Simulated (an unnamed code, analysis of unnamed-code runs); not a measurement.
## Sb_C (−1) in a 54-atom cell of SiC (F-43m)

How does the lattice of SiC (F-43m) respond to Sb_C at charge −1, and which states lie at the filling edge? The model is a cell of 54 host atoms with 1 C taken out and 1 Sb put in.

Calculated with the unnamed code; plane-wave PAW DFT, PBE; relaxation and single points of a defect supercell at fixed charge in a uniform background.

## (1) The structure

The cell holds 54 atoms: 27 Si, 26 C and 1 Sb. Its edges and angles: a = 9.290 Å, b = 9.290 Å, c = 9.290 Å, α = 60.0°, β = 60.0°, γ = 60.0°. It derives from SiC (space group F-43m). Nearest the centre at fractional (0.417, 0.417, 0.417): Sb28 at 0.00 Å, Si27 at 1.90 Å, Si29 at 1.90 Å, Si33 at 1.90 Å, Si45 at 1.90 Å, C16 at 3.10 Å, C24 at 3.10 Å, C12 at 3.10 Å. The cell carries charge −1.

Structure file:

```xyz
54
Lattice="0.0000 6.5691 6.5691 6.5691 0.0000 6.5691 6.5691 6.5691 0.0000" Properties=species:S:1:pos:R:3 pbc="T T T"
Si    0.0000    0.0000    0.0000
C     1.0948    1.0948    1.0948
Si    2.1897    2.1897    0.0000
C     3.2845    3.2845    1.0948
Si    4.3794    4.3794    0.0000
C     5.4742    5.4742    1.0948
Si    2.1897    0.0000    2.1897
C     3.2845    1.0948    3.2845
Si    4.3794    2.1897    2.1897
C     5.4742    3.2845    3.2845
Si    6.5691    4.3794    2.1897
C     7.6639    5.4742    3.2845
Si    4.3794    0.0000    4.3794
C     5.4742    1.0948    5.4742
Si    6.5691    2.1897    4.3794
C     7.6639    3.2845    5.4742
Si    8.7588    4.3794    4.3794
C     9.8536    5.4742    5.4742
Si    0.0000    2.1897    2.1897
C     1.0948    3.2845    3.2845
Si    2.1897    4.3794    2.1897
C     3.2845    5.4742    3.2845
Si    4.3794    6.5691    2.1897
C     5.4742    7.6639    3.2845
Si    2.1897    2.1897    4.3794
C     3.2845    3.2845    5.4742
Si    4.3794    4.3794    4.3794
Sb    5.4742    5.4742    5.4742
Si    6.5691    6.5691    4.3794
C     7.6639    7.6639    5.4742
Si    4.3794    2.1897    6.5691
C     5.4742    3.2845    7.6639
Si    6.5691    4.3794    6.5691
C     7.6639    5.4742    7.6639
Si    8.7588    6.5691    6.5691
C     9.8536    7.6639    7.6639
Si    0.0000    4.3794    4.3794
C     1.0948    5.4742    5.4742
Si    2.1897    6.5691    4.3794
C     3.2845    7.6639    5.4742
Si    4.3794    8.7588    4.3794
C     5.4742    9.8536    5.4742
Si    2.1897    4.3794    6.5691
C     3.2845    5.4742    7.6639
Si    4.3794    6.5691    6.5691
C     5.4742    7.6639    7.6639
Si    6.5691    8.7588    6.5691
C     7.6639    9.8536    7.6639
Si    4.3794    4.3794    8.7588
C     5.4742    5.4742    9.8536
Si    6.5691    6.5691    8.7588
C     7.6639    7.6639    9.8536
Si    8.7588    8.7588    8.7588
C     9.8536    9.8536    9.8536
```

Known beforehand: the electronic dielectric constant, 7.06, and the static one, 10.43, computed on the host (DFPT, PBEsol, on the r2SCAN cell), and a cell off the functional's own equilibrium shifts the ionic part.

The cell's shortest repeat is 9.3 Å.

## (2) Relaxation, PBE

Each atom starts 0.05 Å or so off its site in a random direction: a symmetric start keeps its symmetry, and would miss off-centre moves and Jahn–Teller distortions. Forces are taken at the zone centre alone. The cell holds 1 electron more than the neutral one, with a uniform background that keeps it neutral on the whole.

qm1.relax_smeared/input.yaml

```yaml
crystal:
  lattice:
    - [0.0, 2.18969493, 2.18969493]
    - [2.18969493, 0.0, 2.18969493]
    - [2.18969493, 2.18969493, 0.0]
  atoms:
    - { symbol: Si, position: [0.0, 0.0, 0.0] }
    - { symbol: C, position: [0.25, 0.25, 0.25] }
  supercell: [3, 3, 3]
  defects: [{ substitution: { at: 27, symbol: Sb } }]
total_charge: -1
basis:
  ecutwfc: 420
  xc_grid: 2
hamiltonian:
  xc: pbe
  pseudopotentials: { kind: paw, paw: { folder: soft_1 } }
kpoints:
  mp_grid: { grid: [1, 1, 1] }
scf:
  occupations: { method: fermi_dirac, width: 0.01 }
  max_iter: 100
output:
  forces: true
  charged_corrections: { epsilon: 7.06, static_epsilon: 10.43 }
relax:
  f_tol: 0.01
  max_steps: 80
  random_displacement: { amplitude: 0.05, seed: 2903 }
checkpoint:
  write: "../qm1.relax_smeared.run"
  compress: false
  write_wavefunctions: true
  write_every: 100000
```

The run is started by

```console
> dft run input.yaml --threads 4 --pin off --max-ram 7536MiB --backend cpu --events-out ev --progress --plain --runs-dir out
```

Numbers of over 12 decimals in the logs are rounded to 6 here.

The log of the run:

```text
[... repeated set-up lines and file paths are left out, and long positions are rounded to six places ...]
Engine: dft, aarch64-unknown-linux-gnu
Pseudopotentials: kind: paw
Pseudopotential: Si, paw, valence charge 4, recommended cutoff 420 eV (normal), soft_1/Si.paw
Pseudopotential: C, paw, valence charge 4, recommended cutoff 420 eV (normal), soft_1/C.paw
Pseudopotential: Sb, paw, valence charge 15, recommended cutoff 420 eV (normal), soft_1/Sb.paw
Functional definition: PBE
  parameter kappa = 0.804
  parameter beta = 0.066725
  exchange = pbe_x(kappa = kappa, mu = beta*pi^2/3)
  correlation = pbe_c(beta = beta)
Crystal: 54 atoms, lattice volume = 566.950 Å³
Basis set: ecut = 420 eV, 11017 PW (Γ), exchange–correlation on 128×128×128 points (8 copies of the dense FFT grid, shifted against one another)
Bands: 168, of which v1, the nominal top of the filled ones, is band 114 counted from 1 (113 counted from 0)
Symmetry: 1 space group operations
k-points: 1
Non-local potential: Si, projectors of the file, l = 0: 2, l = 1: 2, l = 2: 1
Non-local potential: C, projectors of the file, l = 0: 2, l = 1: 2, l = 2: 1
Non-local potential: Sb, projectors of the file, l = 0: 2, l = 1: 2, l = 2: 2, l = 3: 1
PAW form: soft (Blöchl's): semilocal exchange-correlation on the pseudo side does not see the compensation charge
PAW one-centre angular grid: Si, 110 points (default); XC on 64 Gauss nodes
PAW one-centre angular grid: C, 110 points (default); XC on 64 Gauss nodes
PAW one-centre angular grid: Sb, 590 points (default); XC on 64 Gauss nodes
Initial density: superposition of atomic densities (chi_scale 0.1, normalization cell, long waves kept (reshape's long-wave potential 0.14 eV rms))
Initial wavefunctions: pseudopotential atomic-orbital guess
Functional: x = pbe(κ = 0.804, μ = 0.219515), c = pbe(β = 0.066725)
SCF iter   1: F=—  HF=-30178.107557 eV  |F-HF|=—  |Δ(HF+E_count)|=         —  Δρ=1.38e-1  dr2=1.32e2  ethr=3.10e-3  ⟨swp⟩=7.0  Hψ=836  notcnv=0  defer=9
preconditioner: auto → Resta (q_TF=auto, 2.344 Å⁻¹)  ε∞=4.5  [insulator: Δε(μ)=0.041 eV  Ē_g=12.314 eV  σ=0.010 eV  W_gap=0.77  n_scr=136 (ndim 8)  ℏωp=23.0 eV  f_vac=0.000  D(μ)=40.24/eV (n_scr^D=458)  ε∞_Penn≈4.5]
SCF iter   2: F=—  HF=-30140.001112 eV  |F-HF|=—  |Δ(HF+E_count)|=    3.81e1  Δρ=4.94e-2  dr2=1.31e1  ethr=3.10e-3  ⟨swp⟩=4.0  Hψ=421  notcnv=0  defer=49
SCF iter   3: F=—  HF=-30137.282767 eV  |F-HF|=—  |Δ(HF+E_count)|=    2.72e0  Δρ=2.02e-2  dr2=1.93e0  ethr=3.10e-3  ⟨swp⟩=3.0  Hψ=299  notcnv=0  defer=49
SCF iter   4: F=—  HF=-30137.271366 eV  |F-HF|=—  |Δ(HF+E_count)|=   1.14e-2  Δρ=9.55e-3  dr2=1.01e0  ethr=8.48e-4  ⟨swp⟩=2.0  Hψ=233  notcnv=0  defer=49
SCF iter   5: F=—  HF=-30137.134847 eV  |F-HF|=—  |Δ(HF+E_count)|=   1.37e-1  Δρ=1.82e-3  dr2=2.17e-2  ethr=4.41e-4  ⟨swp⟩=2.0  Hψ=125  notcnv=0  defer=49
SCF iter   6: F=—  HF=-30137.148937 eV  |F-HF|=—  |Δ(HF+E_count)|=   1.41e-2  Δρ=2.04e-3  dr2=4.99e-2  ethr=9.54e-6  ⟨swp⟩=3.0  Hψ=237  notcnv=0  defer=49
SCF iter   7: F=—  HF=-30137.146261 eV  |F-HF|=—  |Δ(HF+E_count)|=   2.68e-3  Δρ=1.01e-3  dr2=1.12e-2  ethr=9.54e-6  ⟨swp⟩=2.0  Hψ=205  notcnv=0  defer=49
SCF iter   8: F=—  HF=-30137.145632 eV  |F-HF|=—  |Δ(HF+E_count)|=   6.29e-4  Δρ=2.63e-4  dr2=6.01e-4  ethr=4.93e-6  ⟨swp⟩=2.0  Hψ=120  notcnv=0  defer=49
SCF iter   9: F=—  HF=-30137.146048 eV  |F-HF|=—  |Δ(HF+E_count)|=   4.16e-4  Δρ=6.25e-5  dr2=2.35e-5  ethr=2.64e-7  ⟨swp⟩=2.0  Hψ=170  notcnv=0  defer=49
SCF iter  10: F=—  HF=-30137.146056 eV  |F-HF|=—  |Δ(HF+E_count)|=   7.88e-6  Δρ=1.83e-5  dr2=2.64e-6  ethr=1.03e-8  ⟨swp⟩=2.0  Hψ=220  notcnv=0  defer=49
SCF iter  11: F=-30137.146055 eV  HF=-30137.146056 eV  |F-HF|=9.32e-7  |Δ(HF+E_count)|=   2.99e-7  Δρ=1.18e-5  dr2=1.61e-6  ethr=1.10e-9  ⟨swp⟩=4.0  Hψ=511  notcnv=0
SCF 1 converged in 11 iterations: F = -30137.146055 eV  dr2 = 1.61e-6
  greatest PAW one-centre occupation: 0.996 electrons in one spin orbital (limit 2), on the Sb atom at site 27 (counted from 0), in its partial waves of l = 2
relax step   1: F+E_penalty+E_count = -30137.14605494 eV  Δ(F+E_penalty+E_count) = +0.000e0 eV  max|allowed force component| = 1.353e1 eV/Å  Δτ_max = 0.0000 Å  (11 SCF iters, dr2 threshold 2.50e-6 eV, accepted)
[... the SCF cycles and remarks between the steps are left out from here to the last step ...]
relax step   2: F+E_penalty+E_count = -30148.20318555 eV  Δ(F+E_penalty+E_count) = -1.106e1 eV  max|allowed force component| = 5.754e0 eV/Å  Δτ_max = 0.1986 Å  (7 SCF iters, dr2 threshold 1.00e-4 eV, accepted)
relax step   3: F+E_penalty+E_count = -30152.20963046 eV  Δ(F+E_penalty+E_count) = -4.006e0 eV  max|allowed force component| = 1.250e0 eV/Å  Δτ_max = 0.2000 Å  (9 SCF iters, dr2 threshold 1.00e-4 eV, accepted)
relax step   4: F+E_penalty+E_count = -30152.48611134 eV  Δ(F+E_penalty+E_count) = -2.765e-1 eV  max|allowed force component| = 6.077e-1 eV/Å  Δτ_max = 0.0667 Å  (9 SCF iters, dr2 threshold 9.76e-5 eV, accepted)
relax step   5: F+E_penalty+E_count = -30152.58742035 eV  Δ(F+E_penalty+E_count) = -1.013e-1 eV  max|allowed force component| = 6.541e-1 eV/Å  Δτ_max = 0.0524 Å  (7 SCF iters, dr2 threshold 2.31e-5 eV, accepted)
relax step   6: F+E_penalty+E_count = -30152.74774230 eV  Δ(F+E_penalty+E_count) = -1.603e-1 eV  max|allowed force component| = 6.489e-1 eV/Å  Δτ_max = 0.0576 Å  (5 SCF iters, dr2 threshold 1.00e-4 eV, accepted)
relax step   7: F+E_penalty+E_count = -30152.43224447 eV  Δ(F+E_penalty+E_count) = +3.155e-1 eV  max|allowed force component| = 1.674e0 eV/Å  Δτ_max = 0.1963 Å  (5 SCF iters, dr2 threshold 1.00e-4 eV, rejected (line search))
relax step   8: F+E_penalty+E_count = -30152.90652570 eV  Δ(F+E_penalty+E_count) = -1.588e-1 eV  max|allowed force component| = 2.919e-1 eV/Å  Δτ_max = 0.0492 Å  (7 SCF iters, accepted)
relax step   9: F+E_penalty+E_count = -30152.92414797 eV  Δ(F+E_penalty+E_count) = -1.762e-2 eV  max|allowed force component| = 2.518e-1 eV/Å  Δτ_max = 0.0512 Å  (5 SCF iters, dr2 threshold 1.72e-5 eV, accepted)
relax step  10: F+E_penalty+E_count = -30152.93585483 eV  Δ(F+E_penalty+E_count) = -1.171e-2 eV  max|allowed force component| = 5.297e-2 eV/Å  Δτ_max = 0.0204 Å  (4 SCF iters, dr2 threshold 1.28e-5 eV, accepted)
relax step  11: F+E_penalty+E_count = -30152.93682884 eV  Δ(F+E_penalty+E_count) = -9.740e-4 eV  max|allowed force component| = 2.570e-2 eV/Å  Δτ_max = 0.0022 Å  (5 SCF iters, dr2 threshold 1.75e-7 eV, accepted)
relax step  12: F+E_penalty+E_count = -30152.93706073 eV  Δ(F+E_penalty+E_count) = -2.319e-4 eV  max|allowed force component| = 1.058e-2 eV/Å  Δτ_max = 0.0035 Å  (5 SCF iters, accepted)
SCF iter   1: F=—  HF=-30152.936756 eV  |F-HF|=—  |Δ(HF+E_count)|=         —  Δρ=7.26e-5  dr2=3.55e-5  ethr=7.68e-8  ⟨swp⟩=4.0  Hψ=389  notcnv=0  defer=49
SCF iter   2: F=—  HF=-30152.937088 eV  |F-HF|=—  |Δ(HF+E_count)|=   3.32e-4  Δρ=3.23e-5  dr2=6.17e-6  ethr=1.56e-8  ⟨swp⟩=3.0  Hψ=294  notcnv=0  defer=49
SCF iter   3: F=—  HF=-30152.937086 eV  |F-HF|=—  |Δ(HF+E_count)|=   1.78e-6  Δρ=8.28e-6  dr2=4.28e-7  ethr=2.71e-9  ⟨swp⟩=3.0  Hψ=201  notcnv=0  defer=49
SCF iter   4: F=-30152.937086 eV  HF=-30152.937086 eV  |F-HF|=1.11e-8  |Δ(HF+E_count)|=   7.26e-8  Δρ=1.93e-6  dr2=2.98e-8  ethr=4.39e-11  ⟨swp⟩=5.0  Hψ=558  notcnv=0
SCF 13 converged in 4 iterations: F = -30152.937086 eV  dr2 = 2.98e-8
relax step  13: F+E_penalty+E_count = -30152.93708597 eV  Δ(F+E_penalty+E_count) = -2.524e-5 eV  max|allowed force component| = 5.191e-3 eV/Å  Δτ_max = 0.0006 Å  (4 SCF iters, accepted)
NSCF: frozen V_eff on 1 k-points
the band table was solved once a step of the walk had ended and its energy, with any forces and stress, was formed, with the checks that follow a solve (827 applications of the Hamiltonian). They found nothing against the state; [...]
SCF converged after 4 iterations
Free energy (F): -30152.937086 eV
Harris-Foulkes:  -30152.937086 eV  (|F-HF|=1.11e-8)
Internal energy: -30152.937086 eV  (E = F + TS)
E sigma→0 (E₀):  -30152.937086 eV
Fermi energy:    11.819751 eV
--- Per-component energies (eV) ---
  E_band       = 729.836515
  E_kinetic    = 3766.821475
  E_local      = -4301.687207  (includes V_loc(G=0)·N_el)
  E_nonlocal   = 1584.546731
  E_hartree    = 1645.990120
  E_xc         = -2922.534537
  E_vxc        = -2991.591820  (∫ρ·V_xc dr)
  E_paw        = -20970.959490  (= ΣΔE_a)
  E_vpaw       = -620.235009  (= ΣTr[D̂ρ^β])
  E_aug_tail   = 0.001506  (compensation charges beyond the density's cutoff)
  E_ewald      = -8955.115685
  E_smearing   = -0.000000  (= −TS)
  E_closure    = -0.000000  (closes the sum)
  E_deformation_potential = -18.381386  (in the stress; not in F)
  Σ components = -30152.937086   (vs F -30152.937086, Δ=0.00e0)
--- Forces (eV/Å), atoms counted from 1 ---
  atom   1  Si    -0.00061140     0.00074915    -0.00007849
  atom   2  C     -0.00082702     0.00071642     0.00005876
  [... 9 atoms left out ...]
  atom  12  C     -0.00111483     0.00178685     0.00105298
  [... 3 atoms left out ...]
  atom  16  C     -0.00112940     0.00118821     0.00032000
  [... 7 atoms left out ...]
  atom  24  C     -0.00007828     0.00099318    -0.00052291
  [... 2 atoms left out ...]
  atom  27  Si     0.00181020    -0.00055178    -0.00007598
  atom  28  Sb     0.00112904    -0.00519110    -0.00129264
  atom  29  Si     0.00204547    -0.00144494    -0.00250598
  atom  30  C      0.00067882     0.00115496    -0.00019003
  [... 1 atom left out ...]
  atom  32  C      0.00007021    -0.00074378    -0.00052252
  atom  33  Si     0.00092594    -0.00173877    -0.00091658
  [... 11 atoms left out ...]
  atom  45  Si    -0.00044386    -0.00193903    -0.00000721
  [... 9 atoms left out ...]
  max |Σ_I F_I| component: 8.95e-6 eV/Å
--- Charged-cell corrections in eV (Makov–Payne, q = -1.000 e, ε = 10.430) ---
  F (periodic)     = -30152.937086  (uncorrected; the corrections below are reported, never added to it)
  E_corr1          = +0.240896  (monopole, q²α_M/2εL)
  F Makov-Payne    = -30152.696190  (F + E_corr1; no measured alignment; for a localised charge, not one spread in a band: unchecked)
  no potential alignment in this run, which stands beside a crystal: run the host's input off dft write-host-input, and read the two finished runs by dft place-levels (neither reads a slab, a wire or a sheet, whose cell leaves a vacuum)
--- Band table (eV) ---
  k-point 0: bands = ["-17.3249", "-17.3248", "-17.2485", "-17.2302", [... 160 left out ...] "17.7614", "18.3286", "18.4492", "18.4494"]
--- Relaxed structure (13 steps of the walk, 12 accepted, 0 SCFs on fresh bases) ---
  F+E_penalty+E_count = -30152.93708597 eV   max|allowed force component| = 5.191e-3 eV/Å
  atoms:
    - { symbol: Si, position: [-0.000219, -0.000965, 0.000642] }
    - { symbol: C, position: [0.080606, 0.079852, 0.086341] }
    [... 9 atoms left out ...]
    - { symbol: C, position: [0.071463, 0.420244, 0.753162] }
    [... 3 atoms left out ...]
    - { symbol: C, position: [0.076755, 0.755794, 0.415421] }
    [... 7 atoms left out ...]
    - { symbol: C, position: [0.420978, 0.070718, 0.753176] }
    [... 2 atoms left out ...]
    - { symbol: Si, position: [0.320036, 0.319273, 0.314815] }
    - { symbol: Sb, position: [0.410043, 0.409203, 0.436646] }
    - { symbol: Si, position: [0.305577, 0.304815, 0.749904] }
    - { symbol: C, position: [0.420978, 0.420239, 0.753171] }
    [... 1 atom left out ...]
    - { symbol: C, position: [0.416150, 0.759341, 0.074242] }
    - { symbol: Si, position: [0.320042, 0.710967, 0.314823] }
    [... 11 atoms left out ...]
    - { symbol: Si, position: [0.711780, 0.319269, 0.314797] }
    [... 9 atoms left out ...]
```

Elapsed: 31 s, on 4 threads of Arm Neoverse V1, shared host; peak memory 0.69 GiB; 1.9 min of CPU time.

The steps of the relaxation:

```tsv
step	energy less that of the first step (eV)	largest force component (eV/Å)
1	0.0000	13.5298
2	-11.0571	5.7542
3	-15.0636	1.2497
4	-15.3401	0.6077
5	-15.4414	0.6541
6	-15.6017	0.6489
7	-15.2862	1.6744
8	-15.7605	0.2919
9	-15.7781	0.2518
10	-15.7898	0.0530
11	-15.7908	0.0257
12	-15.7910	0.0106
13	-15.7910	0.0052
```

Relaxation step 7 was tried and not accepted.

The atoms that moved most (Å, from the sites as typed, ahead of the random displacement, the mean shift of all atoms taken out):

```tsv
atom	dx	dy	dz	length
Si29	0.366	0.366	-0.366	0.633
Si45	-0.208	0.176	0.208	0.343
Si27	-0.208	-0.208	-0.176	0.342
Si33	0.175	-0.208	0.208	0.342
Sb28	0.088	0.089	-0.088	0.153
Si7	-0.058	0.057	0.058	0.100
Si25	-0.058	-0.058	-0.057	0.099
Si19	0.057	-0.058	0.058	0.099
```

The largest force component ends at 0.0052 eV/Å, within the tolerance of 0.01 eV/Å. The energy fell by 15.79 eV, counted from the randomly displaced start.

Neighbours of Sb28 at the end:

```tsv
atom	distance (Å)
Si45	2.295
Si33	2.295
Si27	2.295
Si29	2.376
C24	3.046
C30	3.046
C12	3.046
C40	3.161
C46	3.161
C22	3.162
C34	3.162
C10	3.162
C16	3.162
```

Among the atoms that came to bonding distance: Si29–Si7 2.52 Å (from 3.10); Si29–Si19 2.52 Å (from 3.10); Si29–Si25 2.52 Å (from 3.10).

[end of part 1 of 2]

[Logs are printed without paths, hosts, clocks, repeated set-up lines and the standing remarks that a program may print on its own settings, such as how far it seeks lower states.]

[Hosts, paths, dates, database ids (printed as entryN), source tags and the programs' standing remarks are cut or masked in the printed files.]

[A defect's name tells the site on which it was built; relaxed atoms can leave that site.]

[For some hosts the program warned that the k-mesh of the response run may be too coarse for force constants and the static dielectric constant; such warnings are not shown here.]
